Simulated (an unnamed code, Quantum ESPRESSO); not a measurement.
# RbPbCl3 (Pm-3m): modes at Γ and the response to a field, part 3 of 4

Aim: the zone-centre modes of RbPbCl3 (Pm-3m).

Quantum ESPRESSO 7.5; DFT LDA, scalar-relativistic, plane waves, PseudoDojo norm-conserving pseudopotentials.

So far, lowest optical zone-centre mode (cm⁻¹): step 6 (zone-centre analysis) -58.4. The relaxed cell has a = 5.515 Å (conventional setting).

### Step 7. Sum rules set otherwise: a sum rule for molecules or wires on a crystal

This rule also removes rotations, which suits molecules and not a crystal; it is tried to see the harm.

File dynmat.in:

```
 &input
    fildyn='g.dyn',
    asr='zero-dim',
    lperm=.true.,
 /
```

Started as:

```console
> dynmat.x -in dynmat.in > dynmat.out
```

What it wrote:

```text
[banner, memory and clock lines left out]
Program DYNMAT v.7.5

     Reading Dynamical Matrix from file g.dyn
     ...Force constants read
     ...epsilon and Z* read
     Acoustic Sum Rule: || Z*(ASR) - Z*(orig)|| =    1.685618E+00
     Acoustic Sum Rule: ||dyn(ASR) - dyn(orig)||=    1.876499E-02
     A direction for q was not specified:TO-LO splitting will be absent

     Polarizability (A^3 units)
     multiply by 0.403834 for Clausius-Mossotti correction
        59.110854    0.000000    0.000000
         0.000000   59.110854    0.000000
         0.000000    0.000000   59.110854

     IR activities are in (D/A)^2/amu units

# mode   [cm-1]    [THz]      IR
    1    -59.17   -1.7739    0.4762
    2    -59.17   -1.7739    0.4762
    3    -58.43   -1.7518    0.5651
    4    -31.85   -0.9548    0.0468
    5    -31.85   -0.9548    0.0468
    6     -0.00   -0.0000    0.0000
    7     -0.00   -0.0000    0.0000
    8     -0.00   -0.0000    0.0000
    9      0.00    0.0000    0.0000
   10      0.00    0.0000    0.0000
   11      0.00    0.0000    0.0000
   12     36.49    1.0939    0.1154
   13    165.43    4.9594   14.3255
   14    165.43    4.9594   14.3255
   15    166.09    4.9794   16.6926

Electronic dielectric permittivity tensor (relative, adimensional)
         5.428804    0.000000    0.000000
         0.000000    5.428804    0.000000
         0.000000    0.000000    5.428804

 ... with zone-center polar mode contributions
        12.798625    0.713196    0.713196
         0.713196   12.798625    0.713196
         0.713196    0.713196   12.798625

[end of the log left out, with the tail of the file of modes that dynmat.x writes under the same name]
```

The run ended normally, but on settings that are not sound.

The fault: a sum rule for molecules or wires on a crystal; 3 optical modes are projected out to zero frequency, as if they were rotations.

For a crystal the rule has to be 'simple' or 'crystal'.

Zone-centre frequencies as printed; negative means imaginary. Modes:

| mode | frequency (cm⁻¹) |
| --- | --- |
| 1 | -59.17 |
| 2 | -59.17 |
| 3 | -58.43 |
| 4 | -31.85 |
| 5 | -31.85 |
| 6 | 0 |
| 7 | 0 |
| 8 | 0 |
| 9 | 0 |
| 10 | 0 |
| 11 | 0 |
| 12 | 36.49 |
| 13 | 165.4 |
| 14 | 165.4 |
| 15 | 166.1 |

### Step 8. Sum rules set otherwise (asr no)

Without the rule the raw error of the acoustic modes shows.

File dynmat.in:

```
 &input
    fildyn='g.dyn',
    asr='no',
    lperm=.true.,
 /
```

Started as:

```console
> dynmat.x -in dynmat.in > dynmat.out
```

What it wrote:

```text
[banner, memory and clock lines left out]
Program DYNMAT v.7.5

     Reading Dynamical Matrix from file g.dyn
     ...Force constants read
     ...epsilon and Z* read
     A direction for q was not specified:TO-LO splitting will be absent

     Polarizability (A^3 units)
     multiply by 0.403834 for Clausius-Mossotti correction
        59.110854    0.000000    0.000000
         0.000000   59.110854    0.000000
         0.000000    0.000000   59.110854

     IR activities are in (D/A)^2/amu units

# mode   [cm-1]    [THz]      IR
    1    -58.44   -1.7518    0.6749
    2    -58.44   -1.7518    0.6749
    3    -58.44   -1.7518    0.6749
    4    -49.78   -1.4922    0.0000
    5    -49.78   -1.4922    0.0000
    6    -49.78   -1.4922    0.0000
    7      0.82    0.0247    0.0256
    8      0.82    0.0247    0.0256
    9      0.82    0.0247    0.0256
   10     36.49    1.0939    0.0755
   11     36.49    1.0939    0.0755
   12     36.49    1.0939    0.0755
   13    166.10    4.9794   17.3677
   14    166.10    4.9794   17.3677
   15    166.10    4.9794   17.3677

Electronic dielectric permittivity tensor (relative, adimensional)
         5.428804    0.000000    0.000000
         0.000000    5.428804    0.000000
         0.000000    0.000000    5.428804

 ... with zone-center polar mode contributions
        14.155663    0.000000   -0.000000
         0.000000   14.155663    0.000000
        -0.000000    0.000000   14.155663

[end of the log left out, with the tail of the file of modes that dynmat.x writes under the same name]
```

Zone-centre frequencies as printed; negative means imaginary. Modes:

| mode | frequency (cm⁻¹) |
| --- | --- |
| 1 | -58.44 |
| 2 | -58.44 |
| 3 | -58.44 |
| 4 | -49.78 |
| 5 | -49.78 |
| 6 | -49.78 |
| 7 | 0.82 |
| 8 | 0.82 |
| 9 | 0.82 |
| 10 | 36.49 |
| 11 | 36.49 |
| 12 | 36.49 |
| 13 | 166.1 |
| 14 | 166.1 |
| 15 | 166.1 |

Against the first rule no mode moves by more than 0.9 cm⁻¹.

### Step 9. Modes along a direction of q (1 0 0)

A longitudinal polar mode sets up a macroscopic field that stiffens it; the term hangs on the direction from which q goes to zero.

File dynmat.in:

```
 &input
    fildyn='g.dyn',
    asr='simple',
    q(1)=1.0,
    q(2)=0.0,
    q(3)=0.0,
 /
```

Started as:

```console
> dynmat.x -in dynmat.in > dynmat.out
```

What it wrote:

```text
[banner, memory and clock lines left out]
Program DYNMAT v.7.5

     Reading Dynamical Matrix from file g.dyn
     ...Force constants read
     ...epsilon and Z* read

     Polarizability (A^3 units)
     multiply by 0.403834 for Clausius-Mossotti correction
        59.110854    0.000000    0.000000
         0.000000   59.110854    0.000000
         0.000000    0.000000   59.110854

     IR activities are in (D/A)^2/amu units

# mode   [cm-1]    [THz]      IR
    1    -58.44   -1.7520    0.5650
    2    -58.44   -1.7520    0.5650
    3    -53.40   -1.6010    0.1010
    4    -49.78   -1.4924    0.0000
    5    -49.78   -1.4924    0.0000
    6    -49.78   -1.4924    0.0000
    7     -0.00   -0.0000    0.0000
    8     -0.00   -0.0000    0.0000
    9      0.00    0.0000    0.0000
   10     36.48    1.0936    0.1155
   11     36.48    1.0936    0.1155
   12     38.11    1.1425    0.0232
   13    166.09    4.9791   16.6926
   14    166.09    4.9791   16.6926
   15    259.99    7.7943   17.2489

[end of the log left out, with the tail of the file of modes that dynmat.x writes under the same name]
```

Numbers from this step:

```
highest mode moved by the LO-TO term : 260.0 cm⁻¹
```

Zone-centre frequencies as printed; negative means imaginary. Modes:

| mode | frequency (cm⁻¹) |
| --- | --- |
| 1 | -58.44 |
| 2 | -58.44 |
| 3 | -53.4 |
| 4 | -49.78 |
| 5 | -49.78 |
| 6 | -49.78 |
| 7 | 0 |
| 8 | 0 |
| 9 | 0 |
| 10 | 36.48 |
| 11 | 36.48 |
| 12 | 38.11 |
| 13 | 166.1 |
| 14 | 166.1 |
| 15 | 260 |

The field moves 3 modes; the highest of them now lies at 260 cm⁻¹, where the highest that moved away lay at 166.

(Part 3 of 4 ends here.)

[Host names and launcher messages were left out of these logs when they were recorded.]

[Logs are printed without paths, hosts, clocks, repeated set-up lines and the standing remarks that a program may print on its own settings, such as how far it seeks lower states.]

[Hosts, paths, dates, database ids (printed as entryN), source tags and the programs' standing remarks are cut or masked in the printed files.]
